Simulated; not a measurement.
# Band gap of Zr3N4 (R-3m) from density functionals to GW, part 2 of 2

What gap does each level of theory give for Zr3N4 (R-3m), and in what time?

Density functionals, hybrids and G0W0, plane waves, PAW. Known limits of the many-body steps: finite bands, screening cutoff and k mesh; no spin-orbit coupling in G0W0.

So far. Step 5 (PBE0 on the 6×6×6 mesh): Over mesh and listed points the gap is 2.616 eV, from k = Γ to k = (0.500, 0.000, 0.500). The least direct gap found is 2.763 eV, at k = Γ. PBE0 against HSE06: 2.616 − 1.924 = +0.692 eV, with the same mesh, files and cutoff, and both edges at the same k points. The program's warnings for this run: metallic iterate.

In doubt: masses and optical values from hybrid runs of this build are listed as unsure (steps 7, 8), which bears on the screening that GW takes from such a start.

## Step 7: G0W0@HSE06, 6×6×6 mesh, 317 empty bands, screening to 138 eV, PAW set soft_1 files

This step: G0W0 on HSE06, plane waves, PAW; PAW set soft_1.

Input file input.yaml:

```yaml
crystal:
  lattice:
    - [1.7177219876, 0.9917272519, 8.4506936434]
    - [-1.7177219876, 0.9917272519, 8.4506936434]
    - [0.0, -1.9834545038, 8.4506936434]
  atoms:
    - { symbol: Zr, position: [0.22195289, 0.22195289, 0.22195289] }
    - { symbol: Zr, position: [0.77804711, 0.77804711, 0.77804711] }
    - { symbol: Zr, position: [0.0, 0.0, 0.0] }
    - { symbol: "N", position: [0.62178125, 0.62178125, 0.62178125] }
    - { symbol: "N", position: [0.86793999, 0.86793999, 0.86793999] }
    - { symbol: "N", position: [0.13206001, 0.13206001, 0.13206001] }
    - { symbol: "N", position: [0.37821875, 0.37821875, 0.37821875] }
kpoints:
  mp_grid: { grid: [6, 6, 6] }
hamiltonian:
  xc: hse06
  pseudopotentials: { kind: paw, paw: { folder: soft_1 } }
scf:
  occupations: { method: fixed }
gw:
  n_empty_bands: 317
  ecut_chi: 138
  qp_bands: [v2, c2]
  qp_kpoints: band_edges
  screening: { model: contour_deformation }
```

Launch:

```console
dft run input.yaml --threads 4 --pin off --max-ram 138240MiB --backend cuda --events-out ev --progress --plain --runs-dir out --devices 1 --max-vram 26GiB
```

Numbers of over 12 decimals in the logs are rounded to 6 here.

The log of the run:

```text
GPUs: using 1 of 1 available (devices: 1).
[...]
GPU FFT provider: cuFFT
GPU libraries: cuBLAS 13.8.2, cuFFT 12.4.0, cuSOLVER 12.3.4
Crystal: 7 atoms, lattice volume = 86.375 Å³
Basis set: ecut = 420 eV, 1709 PW (Γ)
Bands: 35, of which v1, the nominal top of the filled ones, is band 28 counted from 1 (27 counted from 0)
Symmetry: 12 space group operations
[...]
k-points: 32 of 216
[...]
1    29     16.0281   -10.2969    -4.5948   -15.0703  0.8053    16.2069    16.2065  root
     1    30     16.7586   -10.9175    -4.8631   -15.9998  0.7974    16.9782    16.9777  root
[...]
31    27     12.5603   -20.5826     2.5251   -18.2753  0.7773    12.7778    12.7782  root
    31    28     13.0623   -20.5536     2.4018   -18.4133  0.7778    13.3232    13.3239  root
    31    29     16.1313   -10.4061    -4.9491   -15.5566  0.8038    16.3332    16.3328  root
    31    30     16.1313   -10.4061    -4.9491   -15.5566  0.8038    16.3332    16.3328  root
[key lines of the parts left out:]
Free energy (F): -14104.978817 eV
Fermi energy:    13.810943 eV
```

Run time: 2.9 min. Hardware: 1 × NVIDIA H100 80GB HBM3 (shared by 3 runs) with 4 threads of AMD EPYC 7R13 (Zen 3), shared host; peak memory 3.1 GiB; 5.4 min of CPU time.

This step gave:

```yaml
bands_summed: 345
rpa_eps_infinity_on_this_mesh_eigenvalues: 6.856, 8.099, 8.099
plane_waves_in_the_screening_matrix: 329
g0w0_gap_over_the_corrected_points: 1.820 eV
k_of_the_valence_top: 0, 0, 0
k_of_the_conduction_bottom: 0, -0.5, -0.5
starting_gap_on_the_mesh: 1.924 eV
z_at_the_valence_top: 0.7803
z_at_the_conduction_bottom: 0.8045
least_direct_g0w0_gap_over_the_corrected_points: 1.988 eV
```

Over 22 of 32 irreducible mesh points the G0W0 gap is 1.820 eV, from k = Γ to k = (0.000, -0.500, -0.500). The HSE06 gap of this run on the mesh is 1.924 eV. The two states that bound the G0W0 gap lie that far apart at the start, so the correction of the gap is 1.820 − 1.924 = −0.104 eV. G0W0@HSE06 against G0W0@LDA with 345 bands (a further run, in the table below): 1.820 − 1.635 = +0.185 eV, with the same mesh, files and cutoffs, and both edges at the same k points. The program's warnings for this run: metallic iterate.

## Step 8: G0W0@PBE0, 6×6×6 mesh, 317 empty bands, screening to 138 eV, PAW set soft_1 files

This step: G0W0 on PBE0, plane waves, PAW; PAW set soft_1.

Changes to input.yaml since step 7:

```diff
@@ -16,3 +16,3 @@
 hamiltonian:
-  xc: hse06
+  xc: pbe0
   pseudopotentials: { kind: paw, paw: { folder: soft_1 } }
```

The log of the run:

```text
GPUs: using 1 of 1 available (devices: 1).
[...]
GPU FFT provider: cuFFT
GPU libraries: cuBLAS 13.8.2, cuFFT 12.4.0, cuSOLVER 12.3.4
Crystal: 7 atoms, lattice volume = 86.375 Å³
Basis set: ecut = 420 eV, 1709 PW (Γ)
Bands: 35, of which v1, the nominal top of the filled ones, is band 28 counted from 1 (27 counted from 0)
Symmetry: 12 space group operations
[...]
k-points: 32 of 216
[...]
1    29     16.3811   -10.2606    -4.5006   -14.6811  0.8170    16.3011    16.3010  root
     1    30     17.1260   -10.8761    -4.7623   -15.5964  0.8098    17.0841    17.0841  root
[...]
31    27     12.2198   -20.5975     2.4417   -18.6310  0.7900    12.6933    12.6950  root
    31    28     12.7108   -20.5890     2.3325   -18.7959  0.7908    13.2481    13.2503  root
    31    29     16.4866   -10.3847    -4.8400   -15.1729  0.8157    16.4348    16.4347  root
    31    30     16.4866   -10.3847    -4.8400   -15.1729  0.8157    16.4348    16.4347  root
[key lines of the parts left out:]
Free energy (F): -14104.376320 eV
Fermi energy:    13.474104 eV
```

Wall time 2.3 min (1 × NVIDIA H100 80GB HBM3 (shared by 3 runs) with 4 threads); peak memory 3 GiB.

This step gave:

| Quantity | Value |
| --- | --- |
| bands summed | 345 |
| RPA ε∞ on this mesh (eigenvalues) | 6.208, 7.275, 7.275 |
| plane waves in the screening matrix | 329 |
| G0W0 gap over the corrected points | 1.977 eV |
| k of the valence top | 0, 0, 0 |
| k of the conduction bottom | 0, -0.5, -0.5 |
| starting gap on the mesh | 2.616 eV |
| Z at the valence top | 0.7926 |
| Z at the conduction bottom | 0.8164 |
| least direct G0W0 gap over the corrected points | 2.155 eV |

Over 22 of 32 irreducible mesh points the G0W0 gap is 1.977 eV, from k = Γ to k = (0.000, -0.500, -0.500). The PBE0 gap of this run on the mesh is 2.616 eV. The two states that bound the G0W0 gap lie that far apart at the start, so the correction of the gap is 1.977 − 2.616 = −0.639 eV. G0W0@PBE0 against G0W0@HSE06 with 345 bands: 1.977 − 1.820 = +0.157 eV, with the same mesh, files and cutoffs, and both edges at the same k points. The program's warnings for this run: coarse exchange mesh; metallic iterate.

## Step 9: The ladder

Each gap is the least one over the points named; times are wall times on shared hosts, not benchmarks. A G0W0 time includes the run's own self-consistent start. Runs with listed points see these and the mesh alone, so an edge that moves elsewhere is missed. Rows marked * are further runs, not shown as steps, whose inputs differ from the G0W0 step on the same start in the columns given; solver thresholds can differ too. Symmetry makes (0.500, 0.000, 0.500) and (0.000, -0.500, -0.500) one point.

```
     level   mesh       files, cutoff  bands summed, screening                            points  gap (eV)  valence top        conduction bottom  least direct gap (eV)     time
       LDA  8×8×8  soft_1 PAW, 420 eV                        -                     mesh and path     1.038            Γ    (0.500, 0.000, 0.500)                  1.100    9.7 s
   LDA+SOC  8×8×8  soft_1 PAW, 420 eV                        -            mesh and listed points     1.039            Γ    (0.500, 0.000, 0.500)                  1.091     16 s
     HSE06  6×6×6  soft_1 PAW, 420 eV                        -            mesh and listed points     1.924            Γ    (0.500, 0.000, 0.500)                  2.077     32 s
      PBE0  6×6×6  soft_1 PAW, 420 eV                        -            mesh and listed points     2.616            Γ    (0.500, 0.000, 0.500)                  2.763     33 s
 G0W0@LDA*  6×6×6  soft_1 PAW, 420 eV               140, 69 eV  24 of 32 irreducible mesh points     1.465            Γ  (0.000, -0.500, -0.500)                  1.623     40 s
 G0W0@LDA*  6×6×6  soft_1 PAW, 420 eV              345, 138 eV  24 of 32 irreducible mesh points     1.635            Γ  (0.000, -0.500, -0.500)                  1.820  1.7 min
  G0W0@LDA  6×6×6  soft_1 PAW, 420 eV              712, 230 eV  24 of 32 irreducible mesh points     1.725            Γ  (0.000, -0.500, -0.500)                  1.931  5.4 min
 G0W0@LDA*  4×4×4  soft_1 PAW, 420 eV              345, 138 eV  11 of 13 irreducible mesh points     1.606            Γ  (0.000, -0.500, -0.500)                  1.792     25 s
G0W0@HSE06  6×6×6  soft_1 PAW, 420 eV              345, 138 eV  22 of 32 irreducible mesh points     1.820            Γ  (0.000, -0.500, -0.500)                  1.988  2.9 min
 G0W0@PBE0  6×6×6  soft_1 PAW, 420 eV              345, 138 eV  22 of 32 irreducible mesh points     1.977            Γ  (0.000, -0.500, -0.500)                  2.155  2.3 min
```

## Step 10: What came out

| Quantity | Value |
| --- | --- |
| LDA, over mesh and path | 1.038 eV |
| LDA+SOC, over mesh and listed points | 1.039 eV |
| HSE06, over mesh and listed points | 1.924 eV |
| PBE0, over mesh and listed points | 2.616 eV |
| G0W0@LDA (712 bands, 6×6×6), over 24 of 32 irreducible mesh points | 1.725 eV |
| G0W0@HSE06, over 22 of 32 irreducible mesh points | 1.820 eV |
| G0W0@PBE0, over 22 of 32 irreducible mesh points | 1.977 eV |
| known limits | finite bands, screening cutoff and k mesh; no spin-orbit coupling in G0W0 |

In words: The rows run from 1.038 eV (LDA) to 2.616 eV (PBE0). They differ in mesh, bands and screening cutoff of G0W0 and the points over which the gap was sought as well as in level, so only pairs that share these are like for like. LDA+SOC against LDA: 1.039 − 1.038 = +0.001 eV, with the same mesh, set of files (read in its fully relativistic form for the spin-orbit run) and cutoff, and both edges at the same k points. The spin-orbit run sees mesh and listed points alone, so its gap is an upper bound: the coupling can move an edge off these points, and the change over the zone, its sign included where it is small, is not known. PBE0 against HSE06: 2.616 − 1.924 = +0.692 eV, with the same mesh, files and cutoff, and both edges at the same k points. G0W0@HSE06 against G0W0@LDA with 345 bands: 1.820 − 1.635 = +0.185 eV, with the same mesh, files and cutoffs, and both edges at the same k points. G0W0@PBE0 against G0W0@HSE06 with 345 bands: 1.977 − 1.820 = +0.157 eV, with the same mesh, files and cutoffs, and both edges at the same k points. G0W0@LDA (712 bands, 6×6×6) moves the gap of its own start on the mesh by 1.725 − 1.038 = +0.687 eV, between the same two levels. Both edges that LDA shows over mesh and path lie at k points where levels were corrected. Levels at other points were not corrected, so a lower G0W0 gap elsewhere in the zone is not ruled out. G0W0@HSE06 moves the gap of its own start on the mesh by 1.820 − 1.924 = −0.104 eV, between the same two levels. Both edges that HSE06 shows over mesh and listed points lie at k points where levels were corrected. Levels at other points were not corrected, so a lower G0W0 gap elsewhere in the zone is not ruled out. G0W0@PBE0 moves the gap of its own start on the mesh by 1.977 − 2.616 = −0.639 eV, between the same two levels. Both edges that PBE0 shows over mesh and listed points lie at k points where levels were corrected. Levels at other points were not corrected, so a lower G0W0 gap elsewhere in the zone is not ruled out. What spin-orbit coupling does to the G0W0 levels was not computed, so no sum with the G0W0 gap is formed. For G0W0@LDA: from 140 bands and 69 eV to 712 bands and 230 eV the gap moves by 1.725 − 1.465 = +0.260 eV (rung by rung 1.465, 1.635, 1.725 eV); bands and screening cutoff rise together, so their parts are not told apart. A line in one over the bands through the two highest rungs gives 1.725 + (1.725 − 1.635) × 345 / (712 − 345) = 1.810 eV, and through the pair below 1.635 + (1.635 − 1.465) × 140 / (345 − 140) = 1.751 eV. The two differ by 0.059 eV, not under the 0.030 eV asked, so the law does not hold well over these rungs and the limit is not known. The other G0W0 rows are shown at one basis each (345 bands), so their distance from the limit is not known here. With the 4×4×4 mesh in place of the 6×6×6 mesh and all else as in the G0W0@LDA row with 345 bands, the gap differs by 1.606 − 1.635 = −0.029 eV, and that of the start by 1.029 − 1.038 = −0.009 eV. For G0W0@HSE06: the program's warnings for this run: metallic iterate. For G0W0@PBE0: the program's warnings for this run: coarse exchange mesh; metallic iterate. The G0W0 runs are scalar-relativistic. G0W0@LDA runs of this series with other atomic data on the same mesh, not shown as steps, give 1.637 eV (hard PAW, 870 eV, 345 bands, screening to 138 eV; the table's row with the same empty bands and screening cutoff has 1.635 eV); where bands and cutoffs differ too, the part of the files is not isolated.

[Paths, hosts, dates, memory and timing lines, banners, echoed tables and standing remarks are left out of the program output.]

[Logs are printed without paths, hosts, clocks, repeated set-up lines and the standing remarks that a program may print on its own settings, such as how far it seeks lower states.]

[Runs of the session that timed out or met a known fault of the program may be left out.]

[Cells called generated may have been cut or substituted from an entry of the Crystallography Open Database or the Materials Project.]

[Hosts, paths, dates, database ids (printed as entryN), source tags and the programs' standing remarks are cut or masked in the printed files.]

[Where an RPA ε∞ is given, it is that of the G0W0 mesh and is not shown converged in it. Names of k-points follow the symmetry that the program found, which can be lower than the space group named. Band edges on a path are those of the sampled points; other points can move an edge, and change direct to indirect where valleys lie close.]

[Hybrid gaps are those of their k-mesh and are not shown converged in it.]
